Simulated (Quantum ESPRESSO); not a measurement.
# AlN (F-43m): modes at Γ and the response to a field, part 2 of 2

Which modes does AlN (F-43m) have at the zone centre?

Quantum ESPRESSO 7.5; DFT LDA, scalar-relativistic, plane waves, GBRV ultrasoft pseudopotentials.

So far. Step 2 (A probe with smearing): A gap of 3.2 eV opens on this mesh, so the crystal is taken as an insulator; the start stands at -2.8 GPa. Step 4 (Ground state): The cell stands at -0.12 GPa, close enough for phonons. The relaxed cell has a = 4.349 Å (conventional setting).

**5. Linear response at Γ**

At q = 0 one unit cell holds all displacements; symmetry groups them into irreducible representations that are solved one by one. The response to a field gives ε∞ and the Born charges, which polar modes need.

The input, ph.in:

```
phonons
 &inputph
    prefix='x',
    outdir='./tmp',
    fildyn='g.dyn',
    tr2_ph=1.0d-18,
    epsil=.true.,
 /
0.000000000000 0.000000000000 0.000000000000
```

Launch:

```
> OMP_NUM_THREADS=1 mpirun -n 4 ph.x -nk 4 -in ph.in > ph.out
```

The program printed:

```text
[banners, grids, parts of the stress and lines that vanish by symmetry left out]
[banner, memory and clock lines left out]
Program PHONON v.7.5

     ./tmp/x.save/

     IMPORTANT: XC functional enforced from input :
     Exchange-correlation= PZ
                           (   1   1   0   0   0   0   0)
     Any further DFT definition will be discarded
     Please, verify this is what you really want

     G-vector sticks info

     Reading collected, re-writing distributed wavefunctions in ./tmp/

     Number and degeneracy of irreps per q-point
       N         xq(1)         xq(2)         xq(3)   N irreps
       1   0.000000000   0.000000000   0.000000000       2
        3   3

     Calculation of q =    0.0000000   0.0000000   0.0000000

     phonons

     bravais-lattice index     =            0
     lattice parameter (alat)  =       5.8107  a.u.
     unit-cell volume          =     138.7308 (a.u.)^3
     number of atoms/cell      =            2
     number of atomic types    =            2
     kinetic-energy cut-off    =      55.0000  Ry
     charge density cut-off    =     440.0000  Ry
     convergence threshold     =      1.0E-18
     beta                      =       0.7000
     number of iterations used =            4
     Exchange-correlation= PZ
                           (   1   1   0   0   0   0   0)

     celldm(1)=    5.81071  celldm(2)=    0.00000  celldm(3)=    0.00000
     celldm(4)=    0.00000  celldm(5)=    0.00000  celldm(6)=    0.00000

     crystal axes: (cart. coord. in units of alat)
               a(1) = ( -0.7071  0.0000  0.7071 )
               a(2) = (  0.0000  0.7071  0.7071 )
               a(3) = ( -0.7071  0.7071  0.0000 )

     reciprocal axes: (cart. coord. in units 2 pi/alat)
               b(1) = ( -0.7071 -0.7071  0.7071 )
               b(2) = (  0.7071  0.7071  0.7071 )
               b(3) = ( -0.7071  0.7071 -0.7071 )

     Atoms inside the unit cell:

     Cartesian axes

     site n.  atom      mass           positions (alat units)
        1  Al     26.9815   tau(    1) = (    0.00000    0.00000    0.00000  )
        2  N      14.0070   tau(    2) = (   -1.06066    1.06066    1.06066  )

     Computing dynamical matrix for
                    q = (   0.0000000   0.0000000   0.0000000 )

     25 Sym.Ops. (with q -> -q+G )

     G cutoff =  376.3149  (  21595 G-vectors)     FFT grid: ( 40, 40, 40)
     G cutoff =  188.1575  (   7727 G-vectors)  smooth grid: ( 27, 27, 27)
     number of k points=    29
                       cart. coord. in units 2pi/alat
        k(    1) = (   0.0000000   0.0000000   0.0000000), wk =   0.0039062
        k(    2) = (  -0.0883883   0.0883883  -0.0883883), wk =   0.0312500
        k(    3) = (  -0.1767767   0.1767767  -0.1767767), wk =   0.0312500
        [... further k-points left out ...]

     PseudoPot. # 1 for Al read from file:
     ./pseudo/Al.upf
     Pseudo is Ultrasoft + core correction, Zval =  3.0
     Using radial grid of  893 points,  3 beta functions with:
                l(1) =   0
                l(2) =   1
                l(3) =   2
     Q(r) pseudized with  8 coefficients,  rinner =    0.900   0.900   0.900
                                                       0.900   0.900

     PseudoPot. # 2 for N  read from file:
     ./pseudo/N.upf
     Pseudo is Ultrasoft + core correction, Zval =  5.0
     Using radial grid of  729 points,  4 beta functions with:
                l(1) =   0
                l(2) =   0
                l(3) =   1
                l(4) =   1
     Q(r) pseudized with  8 coefficients,  rinner =    0.900   0.900   0.900

     Mode symmetry, T_d (-43m)  point group:

     Electric field:
     Dielectric constant
     Born effective charges as d Force / d E

     Atomic displacements:
     There are    2 irreducible representations

     Representation     1      3 modes -  To be done

     Representation     2      3 modes -  To be done

     Alpha used in Ewald sum =   2.8000

     Electric Fields Calculation

      iter #   1   av.it.:   5.6
      thresh= 1.000E-02 alpha_mix =  0.700 |ddv_scf|^2 =  3.790E-08

      iter #   2   av.it.:   9.7
      thresh= 1.947E-05 alpha_mix =  0.700 |ddv_scf|^2 =  3.197E-10

      iter #   3   av.it.:   9.9
      thresh= 1.788E-06 alpha_mix =  0.700 |ddv_scf|^2 =  2.175E-11

      iter #   4   av.it.:  10.0
      thresh= 4.664E-07 alpha_mix =  0.700 |ddv_scf|^2 =  1.770E-13

      iter #   5   av.it.:   9.2
      thresh= 4.207E-08 alpha_mix =  0.700 |ddv_scf|^2 =  3.347E-16

      iter #   6   av.it.:   9.9
      thresh= 1.830E-09 alpha_mix =  0.700 |ddv_scf|^2 =  1.672E-18

      iter #   7   av.it.:   9.9
      thresh= 1.293E-10 alpha_mix =  0.700 |ddv_scf|^2 =  1.774E-20

     End of electric fields calculation

          Dielectric constant in cartesian axis

          (       4.573513674      -0.000000000      -0.000000000 )
          (      -0.000000000       4.573513674      -0.000000000 )
          (      -0.000000000       0.000000000       4.573513674 )

          Effective charges (d Force / dE) in cartesian axis without acoustic sum rule applied (asr)

           atom    1  Al    Mean Z*:        2.54318
      Ex  (        2.54318       -0.00000        0.00000 )
      Ey  (       -0.00000        2.54318       -0.00000 )
      Ez  (        0.00000       -0.00000        2.54318 )
           atom    2  N     Mean Z*:       -2.54801
      Ex  (       -2.54801       -0.00000       -0.00000 )
      Ey  (        0.00000       -2.54801        0.00000 )
      Ez  (       -0.00000        0.00000       -2.54801 )

          Effective charges Sum: Mean:       -0.00483
             -0.00483        0.00000       -0.00000
             -0.00000       -0.00483        0.00000
             -0.00000        0.00000       -0.00483

          Effective charges (d Force / dE) in cartesian axis with asr applied:
           atom    1  Al    Mean Z*:        2.54559
      E*x (        2.54559        0.00000        0.00000 )
      E*y (       -0.00000        2.54559       -0.00000 )
      E*z (        0.00000       -0.00000        2.54559 )
           atom    2  N     Mean Z*:       -2.54559
      E*x (       -2.54559       -0.00000       -0.00000 )
      E*y (        0.00000       -2.54559        0.00000 )
      E*z (       -0.00000        0.00000       -2.54559 )

     Representation #   1 modes #   1   2   3

     Self-consistent Calculation

      iter #   1   av.it.:   6.0
      thresh= 1.000E-02 alpha_mix =  0.700 |ddv_scf|^2 =  4.251E-07

      iter #   2   av.it.:  10.1
      thresh= 6.520E-05 alpha_mix =  0.700 |ddv_scf|^2 =  3.125E-09

      iter #   3   av.it.:  10.0
      thresh= 5.590E-06 alpha_mix =  0.700 |ddv_scf|^2 =  7.906E-12

      iter #   4   av.it.:  10.2
      thresh= 2.812E-07 alpha_mix =  0.700 |ddv_scf|^2 =  5.568E-14

      iter #   5   av.it.:   9.8
      thresh= 2.360E-08 alpha_mix =  0.700 |ddv_scf|^2 =  3.692E-16

      iter #   6   av.it.:  10.0
      thresh= 1.921E-09 alpha_mix =  0.700 |ddv_scf|^2 =  5.656E-18

      iter #   7   av.it.:  10.0
      thresh= 2.378E-10 alpha_mix =  0.700 |ddv_scf|^2 =  3.699E-20

     End of self-consistent calculation

     Convergence has been achieved

     Representation #   2 modes #   4   5   6

     Self-consistent Calculation

      iter #   1   av.it.:   4.7
      thresh= 1.000E-02 alpha_mix =  0.700 |ddv_scf|^2 =  1.379E-08

      iter #   2   av.it.:   9.7
      thresh= 1.174E-05 alpha_mix =  0.700 |ddv_scf|^2 =  9.952E-10

      iter #   3   av.it.:   9.6
      thresh= 3.155E-06 alpha_mix =  0.700 |ddv_scf|^2 =  2.088E-12

      iter #   4   av.it.:   9.9
      thresh= 1.445E-07 alpha_mix =  0.700 |ddv_scf|^2 =  6.927E-14

      iter #   5   av.it.:  10.4
      thresh= 2.632E-08 alpha_mix =  0.700 |ddv_scf|^2 =  3.457E-16

      iter #   6   av.it.:  10.2
      thresh= 1.859E-09 alpha_mix =  0.700 |ddv_scf|^2 =  4.450E-18

      iter #   7   av.it.:  10.1
      thresh= 2.109E-10 alpha_mix =  0.700 |ddv_scf|^2 =  1.264E-19

     End of self-consistent calculation

     Convergence has been achieved

     Number of q in the star =    1
     List of q in the star:
          1   0.000000000   0.000000000   0.000000000

          Dielectric constant in cartesian axis

          (       4.573513674      -0.000000000      -0.000000000 )
          (      -0.000000000       4.573513674      -0.000000000 )
          (      -0.000000000       0.000000000       4.573513674 )

          Effective charges (d Force / dE) in cartesian axis without acoustic sum rule applied (asr)

           atom    1  Al    Mean Z*:        2.54318
      Ex  (        2.54318       -0.00000        0.00000 )
      Ey  (       -0.00000        2.54318       -0.00000 )
      Ez  (        0.00000       -0.00000        2.54318 )
           atom    2  N     Mean Z*:       -2.54801
      Ex  (       -2.54801       -0.00000       -0.00000 )
      Ey  (        0.00000       -2.54801        0.00000 )
      Ez  (       -0.00000        0.00000       -2.54801 )

          Effective charges Sum: Mean:       -0.00483
             -0.00483        0.00000       -0.00000
             -0.00000       -0.00483        0.00000
             -0.00000        0.00000       -0.00483

          Effective charges (d Force / dE) in cartesian axis with asr applied:
           atom    1  Al    Mean Z*:        2.54559
      E*x (        2.54559        0.00000        0.00000 )
      E*y (       -0.00000        2.54559       -0.00000 )
      E*z (        0.00000       -0.00000        2.54559 )
           atom    2  N     Mean Z*:       -2.54559
      E*x (       -2.54559       -0.00000       -0.00000 )
      E*y (        0.00000       -2.54559        0.00000 )
      E*z (       -0.00000        0.00000       -2.54559 )

     Diagonalizing the dynamical matrix

     q = (    0.000000000   0.000000000   0.000000000 )

 **************************************************************************
     freq (    1) =      -0.259438 [THz] =      -8.653927 [cm-1]
     freq (    2) =      -0.259438 [THz] =      -8.653927 [cm-1]
     freq (    3) =      -0.259438 [THz] =      -8.653927 [cm-1]
     freq (    4) =      20.009372 [THz] =     667.440795 [cm-1]
     freq (    5) =      20.009372 [THz] =     667.440795 [cm-1]
     freq (    6) =      20.009372 [THz] =     667.440795 [cm-1]
 **************************************************************************

     Mode symmetry, T_d (-43m)  point group:

     freq (   1-   3) =         -8.7  [cm-1]   --> T_2  G_15 P_4   I+R
     freq (   4-   6) =        667.4  [cm-1]   --> T_2  G_15 P_4   I+R
```

The job ended after 15 s (4 MPI ranks of Intel Xeon at 2.60GHz (Ice Lake), shared host; 61 s of CPU time).

Read from the output:

| Item | Value |
| --- | --- |
| miss of the charge sum rule | 0.004830 e |
| largest acoustic frequency at the zone centre before the sum rule | -8.65 cm⁻¹ |
| highest optical zone-centre mode (no LO-TO term) | 667.4 cm⁻¹ |
| lowest optical zone-centre mode | 667.4 cm⁻¹ |
| mean high-frequency dielectric constant | 4.574 |
| largest Born charge in size (third of the trace) | 2.548 e |

Born charge (rows field, columns displacement), before the sum rule (e), principal values of the symmetric part by kind of site:

```tsv
atom	atoms with these values	low	middle	high	mean
Al1	1	2.54	2.54	2.54	2.54
N2	1	-2.55	-2.55	-2.55	-2.55
```

In full for N2:

```
-2.55  0.00  0.00
 0.00 -2.55  0.00
 0.00  0.00 -2.55
```

High-frequency dielectric tensor:

```
4.57 0.00 0.00
0.00 4.57 0.00
0.00 0.00 4.57
```

The acoustic modes at Γ come out as far as 8.7 cm⁻¹ from zero, where they should vanish, a small numerical error; the Born charges miss their sum rule by 0.0048 e, which is good.

**6. Zone-centre analysis**

A rigid shift of the crystal must cost nothing, but grids and finite bases break this; the acoustic sum rule is imposed before the matrix is diagonalised again. With Born charges the intensities follow, and the static dielectric tensor.

The input, dynmat.in:

```
 &input
    fildyn='g.dyn',
    asr='simple',
    fileig='dynmat.eig',
    lperm=.true.,
 /
```

Launch:

```
> dynmat.x -in dynmat.in > dynmat.out
```

The program printed:

```text
[banner, memory and clock lines left out]
Program DYNMAT v.7.5

     Reading Dynamical Matrix from file g.dyn
     ...Force constants read
     ...epsilon and Z* read
     A direction for q was not specified:TO-LO splitting will be absent

     Polarizability (A^3 units)
     multiply by 0.456377 for Clausius-Mossotti correction
         5.846040   -0.000000   -0.000000
        -0.000000    5.846040    0.000000
        -0.000000   -0.000000    5.846040

     IR activities are in (D/A)^2/amu units

# mode   [cm-1]    [THz]      IR
    1     -0.00   -0.0000    0.0000
    2      0.00    0.0000    0.0000
    3      0.00    0.0000    0.0000
    4    667.50   20.0113   16.2143
    5    667.50   20.0113   16.2143
    6    667.50   20.0113   16.2143

Electronic dielectric permittivity tensor (relative, adimensional)
         4.573514   -0.000000   -0.000000
        -0.000000    4.573514    0.000000
        -0.000000   -0.000000    4.573514

 ... with zone-center polar mode contributions
         8.348949   -0.000000    0.000000
        -0.000000    8.348949   -0.000000
         0.000000   -0.000000    8.348949
```

It took 0.66 s on 1 thread.

Numbers from this step:

```yaml
highest_optical_zone_centre_mode_no_lo_to_term: 667.5 cm⁻¹
lowest_optical_zone_centre_mode: 667.5 cm⁻¹
mean_static_dielectric_constant: 8.349
```

Unit eigenvectors of the mass-weighted matrix after the sum rule; no LO-TO term. Modes at Γ, with each element's share of the kinetic energy:

```tsv
mode	frequency (cm⁻¹)	symmetry	Al %	N %
1	0.0	acoustic	66	34
2	0.0	acoustic	66	34
3	0.0	acoustic	66	34
4	667.5	T2	34	66
5	667.5	T2	34	66
6	667.5	T2	34	66
```

Displacements in mode 4 (667.5 cm⁻¹), the largest set to 1:
```
Al1  0.00  0.00 -0.52
N2   0.00  0.00  1.00
```

Degenerate modes summed, no LO-TO term. Infrared lines, with heights relative to the strongest:

```tsv
position (cm⁻¹)	lines merged	label	IR intensity, relative
668	3	T2	100
```

Static dielectric tensor (ions relaxed, fixed cell):

```
8.35 0.00 0.00
0.00 8.35 0.00
0.00 0.00 8.35
```

The rule moves no optical mode by more than 0.1 cm⁻¹.

**7. Modes along a direction of q (1 0 0)**

A longitudinal polar mode sets up a macroscopic field that stiffens it; the term hangs on the direction from which q goes to zero.

The input, dynmat.in:

```
 &input
    fildyn='g.dyn',
    asr='simple',
    fileig='dynmat.eig',
    q(1)=1.0,
    q(2)=0.0,
    q(3)=0.0,
 /
```

Launch:

```
> dynmat.x -in dynmat.in > dynmat.out
```

The program printed:

```text
[banner, memory and clock lines left out]
Program DYNMAT v.7.5

     Reading Dynamical Matrix from file g.dyn
     ...Force constants read
     ...epsilon and Z* read

     Polarizability (A^3 units)
     multiply by 0.456377 for Clausius-Mossotti correction
         5.846040   -0.000000   -0.000000
        -0.000000    5.846040    0.000000
        -0.000000   -0.000000    5.846040

     IR activities are in (D/A)^2/amu units

# mode   [cm-1]    [THz]      IR
    1     -0.00   -0.0000    0.0000
    2      0.00    0.0000    0.0000
    3      0.00    0.0000    0.0000
    4    667.50   20.0113   16.2143
    5    667.50   20.0113   16.2143
    6    901.87   27.0374   16.2143
```

It took 0.65 s on 1 thread.

Numbers from this step:

| Item | Value |
| --- | --- |
| highest mode moved by the LO-TO term | 901.9 cm⁻¹ |

Zone-centre frequencies as printed; negative means imaginary. Modes:

```tsv
mode	frequency (cm⁻¹)
1	0
2	0
3	0
4	667.5
5	667.5
6	901.9
```

The field moves one mode, from 668 to 902 cm⁻¹; the others stay.

**8. Summary of results**

| Item | Value |
| --- | --- |
| space group after relaxation | F-43m |
| volume per atom | 10.3 Å³ |
| gap on the k-mesh | 3.23 eV |
| highest optical zone-centre mode (no LO-TO term) | 667.5 cm⁻¹ |
| highest mode moved by the LO-TO term | 901.9 cm⁻¹ |
| mean high-frequency dielectric constant | 4.57 |
| largest Born charge in size (third of the trace) | 2.55 e |
| mean static dielectric constant | 8.35 |
| imaginary optical modes at the zone centre (no q mesh in this session) | none |

At the LDA level the optical modes of AlN (F-43m) at the zone centre (no LO-TO term) lie at 668 cm⁻¹. Along the directions run, the highest mode that the macroscopic field moves lies at 902 cm⁻¹. Lattice motion raises the mean dielectric constant from 4.574 to 8.349. The Born charge of Al is 2.543 e against a formal charge of +3, somewhat under it. The Lyddane-Sachs-Teller relation holds: (ωLO/ωTO)² is 1.83 and ε₀/ε∞ is 1.83. These are harmonic frequencies at zero temperature: anharmonic shifts and linewidths and thermal expansion are left out. The structure comes from a database and need not be the phase that is stable at ambient conditions.

[Host names and launcher messages were left out of these logs when they were recorded.]

[Logs are printed without paths, hosts, clocks, repeated set-up lines and the standing remarks that a program may print on its own settings, such as how far it seeks lower states.]

[Hosts, paths, dates, database ids (printed as entryN), source tags and the programs' standing remarks are cut or masked in the printed files.]
